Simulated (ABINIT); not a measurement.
## How much the frequency model matters in GW

Which plasmon-pole model comes closest to full-frequency G0W0?

Gaps and energies not marked as measured are computed: ABINIT 10.8.3, plane waves, norm-conserving files.

The database entry behind the starting cell differs from later determinations by our own check (0.1 to 0.3 % short, probably kX units), so it need not match the best structure at ambient conditions.

## 1. Method

For each crystal the dynamic treatments share orbitals, mesh, bands and screening cutoff; contour deformation is the reference. Hartree-Fock needs neither empty bands nor screening.

One of the inputs, for MgO (Fm-3m):

```
acell 3*1.0 Angstrom
rprim 
  -0.000000000000 2.097001392700 2.097001392700
  2.097001392700 -0.000000000000 2.097001392700
  2.097001392700 2.097001392700 -0.000000000000
ntypat 2
znucl 12 8
natom 2
typat 1 2
xred 
  0.000000000000 0.000000000000 0.000000000000
  0.500000000000 0.500000000000 0.500000000000
pp_dirpath "pseudos"
pseudos "Mg.upf, O.upf"
ecut 38
ngkpt 6 6 6
nshiftk 1
shiftk 0 0 0
kptopt 1
chksymbreak 0
istwfk *1
occopt 1
irdwfk 1
optdriver 4
nband 84
gwcalctyp 0
ecutsigx 38
symsigma 1
nkptgw 1
kptgw 
  0.0000000000 0.0000000000 0.0000000000
bdgw 
  6 12
ecuteps 8.4
irdscr 1
ppmodel 1
indata_prefix "in"
outdata_prefix "out"
tmpdata_prefix "tmp"
```

## 2. The crystals

| crystal | space group | atoms | Å³/atom | start | mesh | bands | screening cutoff (eV) |
| --- | --- | --- | --- | --- | --- | --- | --- |
| MgO (Fm-3m) | Fm-3m | 2 | 9.2 | PBE | 6×6×6 | 84 | 228.6 |
| CaF2 (Fluorite) | Fm-3m | 3 | 13.6 | PBE | 6×6×6 | 133 | 190.5 |
| BiOBr (P4/nmm) | P4/nmm | 6 | 20.6 | PBEsol | 4×4×2 | 121 | 122.5 |
| BP (P6_3mc) | P6_3mc | 4 | 11.6 | LDA | 3×3×2 | 57 | 122.5 |
| CaO (Fm-3m) | Fm-3m | 2 | 13.9 | PBE | 4×4×4 | 46 | 152.4 |
| CsI (Fm-3m) | Fm-3m | 2 | 59.6 | LDA | 2×2×2 | 97 | 122.5 |
| SiC (F-43m) | F-43m | 2 | 10.3 | PBE | 8×8×8 | 178 | 304.8 |

## 3. Gaps on the mesh

In eV.

```
        crystal  start  contour deformation  Godby-Needs  Hybertsen-Louie  von der Linden-Horsch  Engel-Farid  analytic continuation  COHSEX  Hartree-Fock
    MgO (Fm-3m)   4.89                 7.19         7.18             7.55                   7.36         7.28                   7.13    9.14         14.99
CaF2 (Fluorite)   7.33                10.28        10.30            10.91                  10.54        10.39                  10.27   12.40         19.08
 BiOBr (P4/nmm)   2.19                 2.82         2.78             2.84                   2.77         2.79                   2.83    3.76          8.45
    BP (P6_3mc)   0.92                 1.64         1.63             1.62                   1.58         1.65                   1.26    2.32          7.47
    CaO (Fm-3m)   3.66                 5.70         5.72             5.79                   5.71         5.71                   5.66    6.80         14.46
    CsI (Fm-3m)   3.54                 5.50         5.55             5.67                   5.66         5.60                   5.53    6.86         10.16
    SiC (F-43m)   1.36                 2.20         2.14             2.28                   2.13         2.31                   2.15       -          8.06
```

## 4. Differences

```csv
treatment,crystals,mean change from contour deformation (eV),least,most,mean change (% of the gap)
Godby-Needs,7,−0.004,−0.06,+0.06,−1
Hybertsen-Louie,7,+0.19,−0.03,+0.62,+3
von der Linden-Horsch,7,+0.06,−0.07,+0.25,+0
Engel-Farid,7,+0.06,−0.03,+0.11,+1
analytic continuation,7,−0.07,−0.39,+0.04,−4
COHSEX,6,+1.36,+0.67,+2.12,+28
Hartree-Fock,7,+6.76,+4.67,+8.80,+179
```

## 5. Results

```
crystals                          : 7
nearest to contour deformation    : Godby-Needs, −0.004 eV on average
farthest from contour deformation : Hartree-Fock, +6.76 eV on average
```

What this shows: Of the dynamic models, Godby-Needs lies nearest to contour deformation (0.03 eV mean absolute difference) and Hybertsen-Louie farthest (0.20 eV). Relative to its gap, BP (P6_3mc) responds most to analytic continuation: −0.39 eV on 1.64 eV. For Hybertsen-Louie the change grows with the gap (correlation 0.94). For von der Linden-Horsch the change grows with the gap (correlation 0.92). The static limits are another matter: COHSEX lacks the factor Z, and Hartree-Fock has no screening at all. For BiBrO and CsI: the many-body steps are scalar-relativistic: spin-orbit coupling is not in them. For BiBrO: the norm-conserving file of at least one element keeps a d shell over frozen s and p shells of the same row. Exchange with those shells is missing from the self-energy, an error of 0.3 to 0.9 eV in cases checked, whose sign depends on which edge lies on those atoms. For BiBrO: where an edge is built on 6p states of lead, bismuth or thallium, scalar-relativistic gaps usually stand too wide, by a few tenths to over one eV.

Measured cost of this study's runs, whether or not they are used above (ABINIT), on shared hosts:

| run | level | formula | atoms | k-mesh | cutoff | bands | screening cutoff | frequencies | hardware | runs | wall time |
| --- | --- | --- | --- | --- | --- | --- | --- | --- | --- | --- | --- |
| states at fixed density | PBE | SiC | 2 | 8×8×8 | 37 Ha | 186 | – | – | 8 MPI ranks of Arm Neoverse V1 | 1 | 15 s |
| screening | PBE | SiC | 2 | 8×8×8 | 37 Ha | 19 to 178 | 11.2 Ha | various | 8 MPI ranks of Arm Neoverse V1 | 9 | 22 s to 18 min each |
| G0W0 self-energy | PBE | SiC | 2 | 8×8×8 | 37 Ha | 19 to 178 | 11.2 Ha | various | 8 MPI ranks of Arm Neoverse V1 | 13 | 6.8 to 35 s each |
| one-shot Hartree-Fock self-energy | Hartree-Fock on PBE | SiC | 2 | 8×8×8 | 37 Ha | 8 | – | – | 4 MPI ranks × 2 threads of Arm Neoverse V1 | 1 | 2.5 s |
| states at fixed density | LDA | CsI; BP | 2 to 4 | 2×2×2 to 3×3×2 | 31 Ha to 34 Ha | 61 to 105 | – | – | 1 thread of Arm Neoverse V2 | 2 | 21 to 58 s each |
| screening | LDA | CsI; BP | 2 to 4 | 2×2×2 to 3×3×2 | 31 Ha to 34 Ha | 16 to 97 | 4.5 Ha | various | 1 thread of Arm Neoverse V2 | 18 | 2.6 to 25 s each |
| G0W0 self-energy | LDA | CsI | 2 | 2×2×2 | 31 Ha | 16 to 97 | 4.5 Ha | various | 1 thread of Arm Neoverse V2 | 13 | 3.9 to 12 s each |
| one-shot SEX self-energy | LDA | CsI | 2 | 2×2×2 | 31 Ha | 97 | 4.5 Ha | – | 1 thread of Arm Neoverse V2 | 1 | 2.5 s |
| one-shot COHSEX self-energy | LDA | CsI | 2 | 2×2×2 | 31 Ha | 97 | 4.5 Ha | – | 1 thread of Arm Neoverse V2 | 1 | 2.5 s |
| one-shot Hartree-Fock self-energy | Hartree-Fock on LDA | CsI; BP | 2 to 4 | 2×2×2 to 3×3×2 | 31 Ha to 34 Ha | 12 | – | – | 1 thread of Arm Neoverse V2 | 2 | 1.9 to 2.3 s each |
| states at fixed density | PBE | CaO | 2 | 4×4×4 | 36 Ha | 50 | – | – | 1 thread of Arm Neoverse V1 | 1 | 16 s |
| screening | PBE | CaO | 2 | 4×4×4 | 36 Ha | 16 to 46 | 5.6 Ha | various | 1 thread of Arm Neoverse V1 | 9 | 4.7 to 31 s each |
| G0W0 self-energy | PBE | CaO | 2 | 4×4×4 | 36 Ha | 16 to 46 | 5.6 Ha | various | 1 thread of Arm Neoverse V1 | 13 | 3.9 to 6.4 s each |
| one-shot SEX self-energy | PBE | CaO | 2 | 4×4×4 | 36 Ha | 46 | 5.6 Ha | – | 1 thread of Arm Neoverse V1 | 1 | 2.8 s |
| one-shot COHSEX self-energy | PBE | CaO | 2 | 4×4×4 | 36 Ha | 46 | 5.6 Ha | – | 1 thread of Arm Neoverse V1 | 1 | 2.8 s |
| one-shot Hartree-Fock self-energy | Hartree-Fock on PBE | CaO | 2 | 4×4×4 | 36 Ha | 12 | – | – | 1 thread of Arm Neoverse V1 | 1 | 2.5 s |
| states at fixed density | LDA | BP | 4 | 3×3×2 | 34 Ha | 61 | – | – | 1 thread of Arm Neoverse V1 | 1 | 23 s |
| screening | LDA | BP | 4 | 3×3×2 | 34 Ha | 16 to 57 | 4.5 Ha | various | 1 thread of Arm Neoverse V1 | 9 | 3.1 to 17 s each |
| G0W0 self-energy | LDA | BP | 4 | 3×3×2 | 34 Ha | 16 to 57 | 4.5 Ha | various | 1 thread of Arm Neoverse V1 | 13 | 3.2 to 6.1 s each |
| one-shot SEX self-energy | LDA | BP | 4 | 3×3×2 | 34 Ha | 57 | 4.5 Ha | – | 1 thread of Arm Neoverse V1 | 1 | 2.3 s |
| one-shot COHSEX self-energy | LDA | BP | 4 | 3×3×2 | 34 Ha | 57 | 4.5 Ha | – | 1 thread of Arm Neoverse V1 | 1 | 2.3 s |
| one-shot Hartree-Fock self-energy | Hartree-Fock on LDA | BP | 4 | 3×3×2 | 34 Ha | 12 | – | – | 1 thread of Arm Neoverse V1 | 1 | 2.2 s |
| states at fixed density | PBEsol | BiBrO | 6 | 4×4×2 | 36 Ha | 133 | – | – | 8 MPI ranks of Arm Neoverse V2 | 1 | 89 s |
| screening | PBEsol | BiBrO | 6 | 4×4×2 | 36 Ha | 36 to 121 | 4.5 Ha | various | 8 MPI ranks of Arm Neoverse V2 | 9 | 15 s to 5.6 min each |
| G0W0 self-energy | PBEsol | BiBrO | 6 | 4×4×2 | 36 Ha | 36 to 121 | 4.5 Ha | various | 8 MPI ranks of Arm Neoverse V2 | 13 | 12 to 28 s each |
| one-shot SEX self-energy | PBEsol | BiBrO | 6 | 4×4×2 | 36 Ha | 32 | 4.5 Ha | – | 4 MPI ranks × 2 threads of Arm Neoverse V2 | 1 | 8.9 s |
| one-shot COHSEX self-energy | PBEsol | BiBrO | 6 | 4×4×2 | 36 Ha | 32 | 4.5 Ha | – | 4 MPI ranks × 2 threads of Arm Neoverse V2 | 1 | 8.6 s |
| one-shot Hartree-Fock self-energy | Hartree-Fock on PBEsol | BiBrO | 6 | 4×4×2 | 36 Ha | 32 | – | – | 8 MPI ranks of Arm Neoverse V2 | 1 | 6 s |
| states at fixed density | PBE | CaF2; MgO | 2 to 3 | 6×6×6 | 36 Ha to 38 Ha | 92 to 141 | – | – | 4 MPI ranks of Arm Neoverse V1 | 2 | 11 to 72 s each |
| screening | PBE | CaF2; MgO | 2 to 3 | 6×6×6 | 36 Ha to 38 Ha | 16 to 133 | 7 Ha to 8.4 Ha | various | 4 MPI ranks of Arm Neoverse V1 | 18 | 8.1 s to 15 min each |
| G0W0 self-energy | PBE | CaF2; MgO | 2 to 3 | 6×6×6 | 36 Ha to 38 Ha | 16 to 133 | 7 Ha to 8.4 Ha | various | 4 MPI ranks of Arm Neoverse V1 | 26 | 2.6 to 31 s each |
| one-shot SEX self-energy | PBE | CaF2; MgO | 2 to 3 | 6×6×6 | 36 Ha to 38 Ha | 14 to 17 | 7 Ha to 8.4 Ha | – | 4 MPI ranks of Arm Neoverse V1 | 2 | 2.1 to 3.5 s each |
| one-shot COHSEX self-energy | PBE | CaF2; MgO | 2 to 3 | 6×6×6 | 36 Ha to 38 Ha | 14 to 17 | 7 Ha to 8.4 Ha | – | 4 MPI ranks of Arm Neoverse V1 | 2 | 2.1 to 3.6 s each |
| one-shot Hartree-Fock self-energy | Hartree-Fock on PBE | CaF2; MgO | 2 to 3 | 6×6×6 | 36 Ha to 38 Ha | 12 to 16 | – | – | 4 MPI ranks of Arm Neoverse V1 | 2 | 2 to 3.1 s each |
| SCF | PBE | MgO | 2 | 8×8×8 | 38 Ha | – | – | – | 4 MPI ranks of Arm Neoverse V1 | 1 | 4.7 s |

Each time is that of one step. Some steps read the files of earlier runs, which need not all be listed here.

[Logs are printed without paths, hosts, clocks, repeated set-up lines and the standing remarks that a program may print on its own settings, such as how far it seeks lower states.]

[Left out beforehand: crystals with runaway screening, known faults of the files or negative or very small gaps, and measured values struck by readers.]

[Hosts, paths, dates, database ids (printed as entryN), source tags and the programs' standing remarks are cut or masked in the printed files.]
